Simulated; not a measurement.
# V_O in ZnO (P6_3mc), charge +1, part 2 of 2

How does the lattice of ZnO (P6_3mc) respond to V_O at charge +1, and which states lie at the filling edge? The model is a cell of 128 host atoms with 1 O taken out.

Plane-wave PAW DFT, PBEsol and HSE06 form with 0.375 exact exchange; relaxation and single points of a defect supercell at fixed charge in a uniform background.

So far. Step 3 (Single point): Under PBEsol at the first k-point of a 2×2×2 shifted mesh, the highest filled state is spin up, spread over 17 of 127 atoms, and the lowest empty one, 0.37 eV above it, is spin down, spread over 20 of 127 atoms.

### 4. Relaxation, HSE06 form with 0.375 exact exchange

Level of this step: plane-wave PAW DFT, HSE06 form with 0.375 exact exchange; relaxation of all atoms of a supercell at fixed charge in a uniform background; PAW set soft_1.

A change of functional changes the forces, most of all where a carrier localises, so the structure is relaxed again under HSE06 form with 0.375 exact exchange.

The sampling is now the zone centre alone.

Contents of qp1_M1.hrelax/input.yaml:

```yaml
crystal:
  checkpoint: "../qp1_M1.relax.run"
  host: checkpoint
total_charge: 1
basis:
  ecutwfc: 420
  xc_grid: 2
hamiltonian:
  xc: { preset: hse06, exx: 0.375 }
  pseudopotentials: { kind: paw, paw: { folder: soft_1 } }
kpoints:
  mp_grid: { grid: [1, 1, 1] }
magnetization:
  spin_polarized: true
  initial_magnetization: 1
  spin_locking: { lock_magnetization: hard }
scf:
  occupations: { method: fixed }
  max_iter: 100
output:
  forces: true
  charged_corrections:
    epsilon: [5.34, 5.34, 5.37]
    static_epsilon: [10.32, 10.32, 11.31]
    defect_position: [0.553433, 0.386766, 0.5]
relax:
  f_tol: 0.02
  max_steps: 40
  escape_saddle: false
checkpoint:
  read: "../qp1_M1.relax.run"
  write: "../qp1_M1.hrelax.run"
  compress: false
  write_wavefunctions: true
  write_every: 100000
```

Started as:

```console
> dft run input.yaml --threads 32 --pin off --max-ram 84787MiB --backend cuda --events-out ev --progress --plain --runs-dir out --max-vram 78GiB
```

Numbers of over 12 decimals in the logs are rounded to 6 here.

The log of the run:

```text
[...]
Warning: checkpoint.read: hamiltonian.xc differs: saved pbesol, current {"exchange":"pbe","correlation":"pbe","exx":{"coeff":0.375,"omega":0.207870}}; the SCF iterates under this deck's functional from the saved state
[...]
davidson cushion auto → on  (no smearing: the cushion is to keep the highest requested band from converging to the state above it; pin scf.eigensolver.cushion to override)
[...]
Crystal: 127 atoms, lattice volume = 1528.459 Å³
Basis set: ecut = 420 eV, 29931 PW (Γ), exchange–correlation on 216×216×180 points (8 copies of the dense FFT grid, shifted against one another)
Bands: 700, of which v1, the nominal top of the filled ones, is band 573 counted from 1 (572 counted from 0)
Symmetry: 1 space group operations
[...]
k-points: 1
[...]
Free energy (F): -248189.432122 eV
[...]
Internal energy: -248189.432122 eV  (E = F + TS)
E sigma→0 (E₀):  -248189.432122 eV
Fermi energy:    7.145873 (↑ 7.145873, ↓ 5.144455) eV
[...]
--- Forces (eV/Å), atoms counted from 1 ---
  atom   1  Zn    -0.00591161    -0.00665029    -0.00220461
  atom   2  Zn     0.00448470    -0.00714860    -0.00308653
  [... 4 atoms left out ...]
  [... 121 more lines of this table ...]
  max |Σ_I F_I| component: 5.06e-5 eV/Å
[...]
--- Band table (eV) ---
[...]
guard bands above this table: 64 of the run's 700 bands. The solve was not asked for them (output.publish_guard_bands: true or output.eigenvalues: true publishes all)
--- Relaxed structure (4 steps of the walk, 4 accepted, 0 SCFs on fresh bases) ---
  F+E_penalty+E_count = -248189.43212214 eV   max|allowed force component| = 1.002e-2 eV/Å
  atoms:
    - { symbol: Zn, position: [0.207145, 0.039989, -0.001925] }
    - { symbol: Zn, position: [0.207000, 0.291830, 0.250292] }
    [... 4 atoms left out ...]
  [... 121 more lines of this table ...]
[key lines of the parts left out:]
Magnetization: 1.0000 μB (573.0000 up, 572.0000 down)
```

The job ended after 94 s (1 × NVIDIA GB200 with 32 threads of Arm Neoverse V2, shared host; peak memory 3.7 GiB).

The steps of the relaxation:

| step | energy less that of the first step (eV) | largest force component (eV/Å) |
| --- | --- | --- |
| 1 | 0.0000 | 0.2861 |
| 2 | -0.0227 | 0.1682 |
| 3 | -0.0363 | 0.0416 |
| 4 | -0.0373 | 0.0100 |

The atoms that moved most (Å):

| atom | dx | dy | dz | length |
| --- | --- | --- | --- | --- |
| Zn20 | 0.001 | -0.001 | -0.127 | 0.127 |
| Zn116 | 0.048 | 0.029 | 0.024 | 0.061 |
| Zn8 | -0.001 | -0.056 | 0.024 | 0.061 |
| Zn86 | -0.045 | 0.026 | 0.026 | 0.058 |
| Zn23 | -0.015 | 0.009 | -0.025 | 0.030 |
| Zn24 | 0.010 | 0.007 | -0.021 | 0.025 |
| Zn5 | -0.001 | -0.012 | -0.021 | 0.024 |
| O92 | -0.005 | 0.003 | -0.020 | 0.021 |

The largest force component ends at 0.0100 eV/Å, within the tolerance of 0.02 eV/Å. The energy fell by 0.04 eV.

Neighbours of the ideal centre at the end:

| atom | distance (Å) |
| --- | --- |
| Zn8 | 2.167 |
| Zn116 | 2.168 |
| Zn86 | 2.172 |
| Zn20 | 2.260 |
| O95 | 3.212 |
| O78 | 3.213 |
| O126 | 3.214 |
| O15 | 3.221 |
| O93 | 3.222 |
| O92 | 3.223 |
| Zn112 | 3.240 |
| O12 | 3.246 |
| O120 | 3.247 |
| O11 | 3.248 |
| O73 | 3.248 |
| O91 | 3.249 |

### 5. Single point

This run also reports how far each state near the gap is spread, and the spin density at the nuclei.

Contents of qp1_M1.hyb/input.yaml:

```yaml
crystal:
  checkpoint: "../qp1_M1.hrelax.run"
  host: checkpoint
total_charge: 1
basis:
  ecutwfc: 420
  xc_grid: 2
hamiltonian:
  xc: { preset: hse06, exx: 0.375 }
  pseudopotentials: { kind: paw, paw: { folder: soft_1 } }
kpoints:
  mp_grid: { grid: [1, 1, 1] }
magnetization:
  spin_polarized: true
  initial_magnetization: 1
  spin_locking: { lock_magnetization: hard }
scf:
  occupations: { method: fixed }
  max_iter: 100
output:
  forces: true
  charged_corrections:
    epsilon: [5.34, 5.34, 5.37]
    static_epsilon: [10.32, 10.32, 11.31]
    defect_position: [0.553433, 0.386766, 0.5]
  eigenvalues: true
  eigenstates: { localisation: true }
  efg: {}
checkpoint:
  read: "../qp1_M1.hrelax.run"
  write: "../qp1_M1.hyb.run"
  compress: false
  write_wavefunctions: false
  write_every: 100000
```

The log of the run:

```text
[...]
Warning: the atoms were moved onto the symmetric positions of the space group found under crystal.symmetry.tolerance 1.0e-5 (fractional; [...]
[...]
Crystal: 127 atoms, lattice volume = 1528.459 Å³
Basis set: ecut = 420 eV, 29931 PW (Γ), exchange–correlation on 216×216×180 points (8 copies of the dense FFT grid, shifted against one another)
Bands: 700, of which v1, the nominal top of the filled ones, is band 573 counted from 1 (572 counted from 0)
Symmetry: 2 space group operations
[...]
k-points: 1
[...]
Exchange kernel: α = 0.3750, screened, ω = 0.2079 Å⁻¹, Wigner–Seitz truncation, v(0) = 975.9689 eV·Å³, q-mesh 1×1×1, nearest image of the exchange supercell L = 12.30 Å, pair-density grid 72×80×72, without the augmentation charges, whose exchange is taken in [...]
Frozen-core exchange: fock
[...]
this state was not tested for a lower state beside it, because the functional holds exact exchange (a hybrid, or Hartree-Fock), whose exchange loop this test does not read (fock_operator); [...]
[...]
Magnetization: 1.0000 μB (573.0000 up, 572.0000 down)
Absolute magnetization: 1.1217 μB (∫|ρ↑−ρ↓|, with the PAW one-centre terms)
[...]
Per-site moments (μB) at R_I (Å): [(0.000107821, 0.811338), (0.00011783, 0.811230), (0.000105489, 0.810894), [... 6 left out ...]
Free energy (F): -248189.432122 eV
[...]
Internal energy: -248189.432122 eV  (E = F + TS)
E sigma→0 (E₀):  -248189.432122 eV
Fermi energy:    7.145872 (↑ 7.145872, ↓ 5.144454) eV
[...]
--- Forces (eV/Å), atoms counted from 1 ---
  atom   1  Zn    -0.00594955    -0.00667219    -0.00222497
  atom   2  Zn     0.00446931    -0.00715299    -0.00308885
  [... 4 atoms left out ...]
  [... 121 more lines of this table ...]
  max |Σ_I F_I| component: 2.24e-6 eV/Å
[...]
--- Band table (eV) ---
[...]
```

The job ended after 43 s (1 × NVIDIA GB200 with 32 threads; peak memory 3.9 GiB; 7 min of CPU time).

Under HSE06 form with 0.375 exact exchange at the zone centre alone, the highest filled state is spin up, spread over 13 of 127 atoms, and the lowest empty one, 1.13 eV above it, is spin down, spread over 53 of 127 atoms.

The largest moments in the atoms' spheres: O95 0.02, O126 0.02, O78 0.02, O92 0.01, O15 0.01, O93 0.01 μB.

Isotropic hyperfine couplings from the contact spin densities (Fermi contact term with core polarisation, no dipolar part), the largest:

| atom | isotope | distance from the centre (Å) | contact spin density (e/Å³) | A (MHz) |
| --- | --- | --- | --- | --- |
| Zn8 | 67Zn | 2.17 | 1.78 | 73.9 |
| Zn116 | 67Zn | 2.17 | 1.78 | 73.9 |
| Zn86 | 67Zn | 2.17 | 1.71 | 71.0 |
| Zn20 | 67Zn | 2.26 | 0.889 | 36.9 |
| O78 | 17O | 3.21 | 0.332 | -29.8 |

### 6. Single point on the relaxed structure

The energy is taken again at one point at (¼, ¼, ¼), on the same structure.

The sampling is now one point at (¼, ¼, ¼).

qp1_M1.hybq/input.yaml, as its differences from qp1_M1.hyb/input.yaml of step 5:

```diff
@@ -11,3 +11,3 @@
 kpoints:
-  mp_grid: { grid: [1, 1, 1] }
+  mp_grid: { grid: [1, 1, 1], shift: [0.25, 0.25, 0.25] }
 magnetization:
@@ -26,7 +26,5 @@
   eigenvalues: true
-  eigenstates: { localisation: true }
-  efg: {}
 checkpoint:
   read: "../qp1_M1.hrelax.run"
-  write: "../qp1_M1.hyb.run"
+  write: "../qp1_M1.hybq.run"
   compress: false
```

The log of the run:

```text
[...]
Warning: kpoints.mp_grid.shift: disabling space-group detection — at a shift other than 0 and half a step a hybrid functional's run that is held to the crystal's symmetry can end above its lowest state, and by default nothing tells of it, so the full k-mesh [...]
[...]
Crystal: 127 atoms, lattice volume = 1528.459 Å³
Basis set: ecut = 420 eV, 29931 PW (Γ), exchange–correlation on 216×216×180 points (8 copies of the dense FFT grid, shifted against one another)
Bands: 700, of which v1, the nominal top of the filled ones, is band 573 counted from 1 (572 counted from 0)
Symmetry: 1 space group operations
k-points: 1
[...]
SCF iter   9: F=-248197.402922 eV  HF=-248197.402923 eV  |Δ(HF+E_count)|=   1.10e-5  Δρ=1.15e-5 (↑8.71e-6 ↓1.15e-5)  dr2=2.96e-6  dr2_m=5.98e-7  M=1.000 μB ∫|m|=1.059 μB  Hψ=3427
[...]
the search or the solves at the SCF's close seem to have found levels that the self-consistency loop had missed (the run counts 2). By its estimate they hold under 1e-12 electrons; where the run keeps them, the occupations were computed again with them
[...]
Magnetization: 1.0000 μB (573.0000 up, 572.0000 down)
Absolute magnetization: 1.1093 μB (∫|ρ↑−ρ↓|, with the PAW one-centre terms)
[...]
Per-site moments (μB) at R_I (Å): [(-8.705950221905091e-5, 0.811336), (-0.000127395, 0.811230), (-0.000126734, 0.810894), [... 6 left out ...]
Free energy (F): -248189.863389 eV
[...]
Internal energy: -248189.863389 eV  (E = F + TS)
E sigma→0 (E₀):  -248189.863389 eV
Fermi energy:    7.346754 (↑ 7.346754, ↓ 5.011876) eV
[...]
--- Forces (eV/Å), atoms counted from 1 ---
  atom   1  Zn     0.01687235     0.02087507     0.02116298
  atom   2  Zn    -0.02495066     0.02307011     0.02192356
  [... 4 atoms left out ...]
  [... 121 more lines of this table ...]
  max |Σ_I F_I| component: 5.10e-4 eV/Å
[...]
--- Band table (eV) ---
[...]
```

Wall time 71 s (1 × NVIDIA GB200 with 32 threads); peak memory 6.7 GiB.

Under HSE06 form with 0.375 exact exchange at one point at (¼, ¼, ¼) the largest force component on this structure is 0.20 eV/Å, so it isn't at rest in these settings. Filled and empty levels lie 1.61 eV apart.

The largest moments in the atoms' spheres: O95 0.02, O78 0.02, O126 0.02, O12 0.02, O120 0.02, O91 0.02 μB.

From the caveats of place-levels on the HSE06 form with 0.375 exact exchange run of this state at one point at (¼, ¼, ¼), each cut to its opening words:

- charge +1 (1 μB): how wide its charge is, is not read beside other atoms or cores, and a band state would take no correction
- charge +1 (1 μB): flagged: stability check not made

### 7. Outcome

* charge: +1
* total moment: 1.00 μB, locked in the input
* energy gained in the first finished relaxation of this state as set up: 2.04 eV, from the randomly displaced start
* largest displacement from the ideal sites (HSE06 form with 0.375 exact exchange): 0.27 Å, counted against the far atoms
* atoms nearest to the centre (HSE06 form with 0.375 exact exchange): Zn 2.17, Zn 2.17, Zn 2.17, Zn 2.26, O 3.21, O 3.21, O 3.21, O 3.22, O 3.22, O 3.22, Zn 3.24, O 3.25, O 3.25, O 3.25 Å
* highest filled state at the first k-point (PBEsol, 2×2×2 shifted mesh): spin up, spread over 17 of 127 atoms
* lowest empty state at the first k-point (PBEsol, 2×2×2 shifted mesh): 0.37 eV above it, spin down, spread over 20 of 127 atoms
* largest moment in an atom's sphere (PBEsol, 2×2×2 shifted mesh): 0.02 μB on O93, 3.2 Å from the centre; 7 or more others come within a tenth of that
* largest contact hyperfine coupling (PBEsol, 2×2×2 shifted mesh): 63 MHz (67Zn, Zn116)
* highest filled state at the first k-point (HSE06 form with 0.375 exact exchange, zone centre alone): spin up, spread over 13 of 127 atoms
* lowest empty state at the first k-point (HSE06 form with 0.375 exact exchange, zone centre alone): 1.13 eV above it, spin down, spread over 53 of 127 atoms
* largest moment in an atom's sphere (HSE06 form with 0.375 exact exchange, zone centre alone): 0.02 μB on O95, 3.2 Å from the centre; 2 others come within a tenth of that
* largest contact hyperfine coupling (HSE06 form with 0.375 exact exchange, zone centre alone): 74 MHz (67Zn, Zn8)
* largest moment in an atom's sphere (HSE06 form with 0.375 exact exchange, one point at (¼, ¼, ¼)): 0.02 μB on O95, 3.2 Å from the centre; 6 others come within a tenth of that

In words: At charge +1 the cell relaxes by 2.04 eV from its start (a figure that depends in part on that start) in its first finished relaxation; after the last one (HSE06 form with 0.375 exact exchange) atoms stand up to 0.27 Å from the ideal sites; at the first k-point (PBEsol, 2×2×2 shifted mesh) the highest filled state is spread over 17 of 127 atoms and the lowest empty one lies 0.37 eV above it. place-levels (HSE06 form with 0.375 exact exchange) holds charge +1 at 1 μB, and puts (+2/+1) at 2.68 eV (no change of the lowest state) and (+1/0) at 2.22 eV (no change of the lowest state) above the valence top, with a gap of 3.40 eV. The energy fell by 2.037 eV from the randomly displaced start; against the sites as typed, Zn20 ends farthest off, by 0.14 Å, once the mean shift is taken out. Under HSE06 form with 0.375 exact exchange, from the first step to the last the energy fell by 0.037 eV, and the largest move was 0.13 Å (Zn20). Limits (HSE06 form with 0.375 exact exchange results): sampling at the zone centre alone can move energies of charged and open-shell states by tenths of an eV or more in cells of this size.

[Logs are printed without paths, hosts, clocks, repeated set-up lines and the standing remarks that a program may print on its own settings, such as how far it seeks lower states.]

[Hosts, paths, dates, database ids (printed as entryN), source tags and the programs' standing remarks are cut or masked in the printed files.]

[A defect's name tells the site on which it was built; relaxed atoms can leave that site.]

[For some hosts the program warned that the k-mesh of the response run may be too coarse for force constants and the static dielectric constant; such warnings are not shown here.]
